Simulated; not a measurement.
# The hydrogen on a lattice site H_C in SiC (F-43m) at charge +4, part 2 of 2

How does the lattice of SiC (F-43m) respond to H_C at charge +4, and which states lie at the filling edge? The model is a cell of 54 host atoms with 1 C taken out and 1 H put in.

Plane-wave PAW DFT, r2SCAN; relaxation and single points of a defect supercell at fixed charge in a uniform background.

So far: The starting structure; Relaxing the atoms, r2SCAN.

## Step 3: Levels and charges at this geometry

Level of this step: plane-wave PAW DFT, r2SCAN; single point of a charged defect supercell on the structure relaxed with r2SCAN.

This run also reports how far each state near the gap is spread, and the spin density at the nuclei.

Input file qp4_M1.point/input.yaml:

```yaml
crystal:
  checkpoint: "../qp4_M1.relax.run"
  host: checkpoint
total_charge: 4
basis:
  ecutwfc: 500
  xc_grid: 2
hamiltonian:
  xc: r2scan
kpoints:
  mp_grid: { grid: [2, 2, 2], shift: [0.5, 0.5, 0.5] }
magnetization:
  spin_polarized: true
  initial_magnetization: 1
  spin_locking: { lock_magnetization: hard }
scf:
  occupations: { method: fixed }
  max_iter: 80
output:
  forces: true
  eigenvalues: true
  charged_corrections:
    epsilon: 7.01
    static_epsilon: 10.34
    defect_position: [0.416667, 0.416667, 0.416667]
  eigenstates: { localisation: true }
  populations: true
  efg: {}
checkpoint:
  read: "../qp4_M1.relax.run"
  write: "../qp4_M1.point.run"
  compress: false
  write_wavefunctions: false
  write_every: 100000
```

Run with:

```bash
> dft run input.yaml --threads 4 --pin off --max-ram 7536MiB --backend cpu --events-out ev --progress --plain --runs-dir out
```

Numbers of over 12 decimals in the logs are rounded to 6 here.

The log of the run:

```text
[...]
crystal.checkpoint: the structure is that of <dir>, a `relax` run, at its step 15: its result, under r2scan at a charge of 4 e; 54 atoms read, 0 with a starting moment; crystal.structure_sha256 for this input is
[...]
Crystal: 54 atoms, lattice volume = 558.130 Å³
Basis set: ecut = 500 eV, 14163 PW (Γ), exchange–correlation on 144×144×144 points (8 copies of the dense FFT grid, shifted against one another)
Bands: 159, of which v1, the nominal top of the filled ones, is band 105 counted from 1 (104 counted from 0)
Symmetry: 1 space group operations
[...]
k-points: 4 of 8 (time reversal used)
[...]
Stability of the state it starts from, as read at its close in the collinear treatment: not read, because the mixer in use, unlike msr1, does not test its closes by its own steps (another_mixer); its run was given moments
Starting moments: Σ|m| = 1 μB on 54 of 54 sites; this step starts from the density that it was given
[...]
SCF iter   1: F=—  HF=-23866.223913 eV  |F-HF|=—  |Δ(HF+E_count)|=         —  Δρ=4.83e-7 (↑4.83e-7 ↓4.62e-7)  dr2=3.54e-9  dr2_τ=1.90e-11  dr2_m=8.66e-12  M=1.000 μB ∫|m|=1.139 μB  β_m=1.20  ethr=5.38e-12  ⟨swp⟩=3.0  Hψ=2948  notcnv=0
[...]
SCF iter   2: F=-23866.223913 eV  HF=-23866.223913 eV  |F-HF|=1.94e-9  |Δ(HF+E_count)|=   1.49e-9  Δρ=3.59e-7 (↑3.59e-7 ↓3.50e-7)  dr2=2.02e-9  dr2_τ=1.05e-11  dr2_m=1.71e-12  M=1.000 μB ∫|m|=1.139 μB  ethr=1.69e-12  ⟨swp⟩=2.0  Hψ=1806  notcnv=0
SCF 1 converged in 2 iterations: F = -23866.223913 eV  dr2 = 2.02e-9
[...]
this state was not tested for a lower state beside it, because the mixer in use, unlike msr1, does not test its closes by its own steps (another_mixer; see scf.mixing.algorithm and scf.lower_state_search)
SCF converged after 2 iterations
Magnetization: 1.0000 μB (105.0000 up, 104.0000 down)
Absolute magnetization: 1.1420 μB (∫|ρ↑−ρ↓|, with the PAW one-centre terms)
[...]
Per-site moments (μB) at R_I (Å): [(0.00222542, 0.775842), (0.023771, 0.775296), (0.000195825, 0.773411), [... 51 left out ...]
Free energy (F): -23866.223913 eV
[...]
Internal energy: -23866.223913 eV  (E = F + TS)
E sigma→0 (E₀):  -23866.223913 eV
Fermi energy:    9.075183 (↑ 8.989601, ↓ 9.075183) eV
[...]
--- Forces (eV/Å), atoms counted from 1 ---
  atom   1  Si     0.00137808     0.00040611    -0.00801612
  atom   2  C      0.00060696     0.00012860     0.00490379
  [... 7 atoms left out ...]
  atom  10  C      0.00132184     0.00500937     0.00525923
  [... 15 atoms left out ...]
  atom  26  C     -0.00539050    -0.00867090     0.00143192
  atom  27  Si    -0.00383554    -0.00657832    -0.00543848
  atom  28  H      0.00929751     0.00682686    -0.00552512
  atom  29  Si     0.01335850     0.01272426    -0.00228876
  atom  30  C     -0.00382467    -0.00446747     0.00133554
  [... 2 atoms left out ...]
  atom  33  Si    -0.00784065     0.00904854     0.00528563
  atom  34  C      0.00416606    -0.00036106    -0.00234054
  [... 10 atoms left out ...]
  atom  45  Si     0.01153252    -0.01035970    -0.00387494
  atom  46  C      0.00399410     0.00084492     0.00338426
  [... 8 atoms left out ...]
  max |Σ_I F_I| component: 2.15e-3 eV/Å
--- PAW observables at the nuclei: V_zz in 10²¹ V/m², potentials from the cell's mean, atoms counted from 1 ---
  [... 18 lines on atoms farther from the defect left out ...]
  atom  10  C  V_zz =    +0.673754   η = 0.5738   by run symmetry: allowed
            electrostatic potential = -418.128108 V   contact ρ = 864.753940 e/Å³   contact ρ_s (e/Å³): all electrons +0.013940, valence +0.036018
  [... 30 lines on atoms farther from the defect left out ...]
  atom  26  C  V_zz =    +0.637584   η = 0.2945   by run symmetry: allowed
[...]
atom  27  Si V_zz =    +9.547838   η = 0.0076   by run symmetry: allowed
[...]
atom  28  H  V_zz =    +0.428416   η = 0.0027   by run symmetry: allowed
[...]
atom  29  Si V_zz =   +13.340713   η = 0.0013   by run symmetry: allowed
[...]
atom  30  C  V_zz =    +0.815326   η = 0.6124   by run symmetry: allowed
[...]
atom  33  Si V_zz =   +13.416658   η = 0.0025   by run symmetry: allowed
[...]
atom  34  C  V_zz =    +0.866046   η = 0.8282   by run symmetry: allowed
[...]
atom  45  Si V_zz =   +13.402491   η = 0.0017   by run symmetry: allowed
[...]
atom  46  C  V_zz =    +0.844522   η = 0.7772   by run symmetry: allowed
[...]
--- Charged-cell corrections in eV (Makov–Payne, q = +4.000 e, ε = 7.010 of the electrons, 10.340 with the ions) ---
[...]
E_corr1          = +5.764809  (monopole, q²α_M/2εL)
  F Makov-Payne    = n/a  (the rows are of the electrons' constant alone; dft place-levels tells what screens the charge)
[...]
--- Band table (eV; the first three rows and the last of 8) ---
[...]
[... further k-points left out ...]
--- Löwdin populations: 54 sites ---
  site symbol       q [e]    m [muB]
     0     Si      2.8451    -0.0069
     1      C      4.9747     0.0385
  [... 7 atoms left out ...]
     9      C      4.9588     0.0286
  [... 15 atoms left out ...]
    25      C      4.9569     0.0335
    26     Si      2.8926    -0.0008
    27      H      1.1582    -0.0006
    28     Si      2.8264     0.0002
    29      C      4.9565     0.0312
  [... 2 atoms left out ...]
    32     Si      2.8248     0.0023
    33      C      4.9587     0.0254
  [... 10 atoms left out ...]
    44     Si      2.8250     0.0016
    45      C      4.9581     0.0272
  [... 8 atoms left out ...]
  spilling = 0.009951 (of n_electrons = 209.000000)
```

It took 51 s on 4 threads of Arm Neoverse V1, shared host; peak memory 2.7 GiB; 3.3 min of CPU time.

States next to the filling edge at the first k-point, on the run's own zero (eigenstates.tsv). The participation number counts the atoms that a state is spread over, of 54; bands count from 0.

```csv
spin,band,energy (eV),occupation,participation,largest share on,share
down,98,8.364,1.00,30.4,C48,0.08
down,99,8.414,1.00,38.0,C6,0.04
down,100,8.431,1.00,30.7,C54,0.06
down,101,8.555,1.00,36.4,C50,0.06
down,102,8.586,1.00,36.0,C42,0.05
down,103,9.075,1.00,30.5,C52,0.05
down,104,9.118,0.00,30.1,C14,0.06
down,105,11.054,0.00,13.6,H28,0.17
down,106,11.788,0.00,21.0,Si29,0.15
down,107,11.790,0.00,21.1,Si33,0.13
down,108,12.037,0.00,39.9,Si27,0.07
up,99,8.336,1.00,38.0,C40,0.04
up,100,8.402,1.00,30.8,C54,0.06
up,101,8.481,1.00,37.3,C42,0.05
up,102,8.484,1.00,37.2,C50,0.05
up,103,8.986,1.00,30.8,C14,0.05
up,104,8.990,1.00,30.9,C6,0.05
up,105,11.044,0.00,13.6,H28,0.17
up,106,11.775,0.00,20.8,Si33,0.14
up,107,11.776,0.00,20.6,Si29,0.15
up,108,12.029,0.00,39.9,Si27,0.07
up,109,12.506,0.00,36.4,Si29,0.07
```

Löwdin populations of the atoms near the centre, and their excess over far atoms of the same element, which can also hold differences between inequivalent host sites (the log counts sites from 0):

```csv
atom,distance from the centre (Å),electrons,excess
H28,0.25,1.158,-
Si27,2.04,2.893,0.049
Si45,2.17,2.825,-0.019
Si33,2.17,2.825,-0.019
Si29,2.17,2.826,-0.017
C26,3.07,4.957,-0.014
C46,3.07,4.958,-0.013
C34,3.07,4.959,-0.012
```

The largest moments in the atoms' spheres: C6 0.04, C38 0.04, C14 0.04, C50 0.04, C18 0.04, C42 0.04 μB.

Contact couplings A = (2/3) μ0 ge μB gN μN ρs / (2S h), for each element's most abundant magnetic isotope:

```csv
atom,isotope,distance from the centre (Å),contact spin density (e/Å³),A (MHz)
Si1,29Si,5.66,-0.121,15.9
Si13,29Si,5.66,-0.119,15.7
Si37,29Si,5.66,-0.118,15.6
Si5,29Si,5.66,-0.115,15.2
Si43,29Si,3.63,-0.0843,11.1
Si47,29Si,3.63,-0.0827,10.9
Si53,29Si,5.66,-0.0826,10.9
Si31,29Si,3.63,-0.0823,10.8
Si11,29Si,3.63,-0.0819,10.8
Si35,29Si,3.63,-0.0804,10.6
```

From the caveats of place-levels on the r2SCAN run of this state at a 2×2×2 shifted mesh, each cut to its opening words:

- charge +4 (1 μB): it parts from the run at its places by a charge that spreads by about 2.1 Å along one vector (1.3 Å or more is wide), by its potential at epsilon 7.01, taken [...]
- charge +4 (1 μB): a band-filling correction moves a carrier to the host's band edge, which changes its energy by -1.319 eV
- charge +4 (1 μB): its alignment with the host at atomic sites is doubtful: the mean over the far sites moves by -0.2825 eV from their farther parts to their nearer, more than [...]
- charge +4 (1 μB): filled levels lie above empty ones at the fixed electron count
- charge +4 (1 μB): flagged: stability check not made

## Step 4: Outcome

* charge: +4
* total moment: 1.00 μB, locked in the input
* energy gained in the first finished relaxation of this state as set up: 4.29 eV, from the randomly displaced start
* largest displacement from the ideal sites: 0.28 Å
* neighbours of H28: Si 1.79, Si 2.26, Si 2.26, Si 2.26, C 2.87, C 2.87, C 2.87 Å
* move of H28 off its site: 0.25 Å
* states at the filling edge: highest filled above lowest empty
* largest moment in an atom's sphere: 0.04 μB on C6; 5 others come within a tenth of that

What this shows: At charge +4 the cell relaxes by 4.29 eV from its start (a figure that depends in part on that start) in its first finished relaxation; after the last one (r2SCAN) atoms stand up to 0.28 Å from the ideal sites. place-levels (r2SCAN) holds charge +4 at 1 μB, and puts (+4/+3) at -0.02 eV (with band filling) above the valence top, with a gap of 1.71 eV. The energy fell by 4.289 eV from the randomly displaced start; against the sites as typed, Si45 ends farthest off, by 0.28 Å, once the mean shift is taken out. Against a neutral run at the same places, place-levels reads the difference in charge as wide (2.08 Å where it is widest against the cell, wide from 1.31 Å); the carrier so read can be that of either run. Under r2SCAN at a 2×2×2 shifted mesh, the highest filled level lies above the lowest empty one, over k-points or spin channels, which fixed occupations don't describe. Under r2SCAN at a 2×2×2 shifted mesh, the place-levels run that reads this state adds a band-filling term of -1.32 eV, which it does where it finds carriers beyond a band edge of the host. Under r2SCAN the spin or a carrier reads as spread out; as far as it is, those hyperfine couplings shrink as the cell grows and aren't those of a centre alone. What this leaves open: r2SCAN makes the gap too small and tends to spread out bound carriers.

[Logs are printed without paths, hosts, clocks, repeated set-up lines and the standing remarks that a program may print on its own settings, such as how far it seeks lower states.]

[Hosts, paths, dates, database ids (printed as entryN), source tags and the programs' standing remarks are cut or masked in the printed files.]

[A defect's name tells the site on which it was built; relaxed atoms can leave that site.]

[For some hosts the program warned that the k-mesh of the response run may be too coarse for force constants and the static dielectric constant; such warnings are not shown here.]
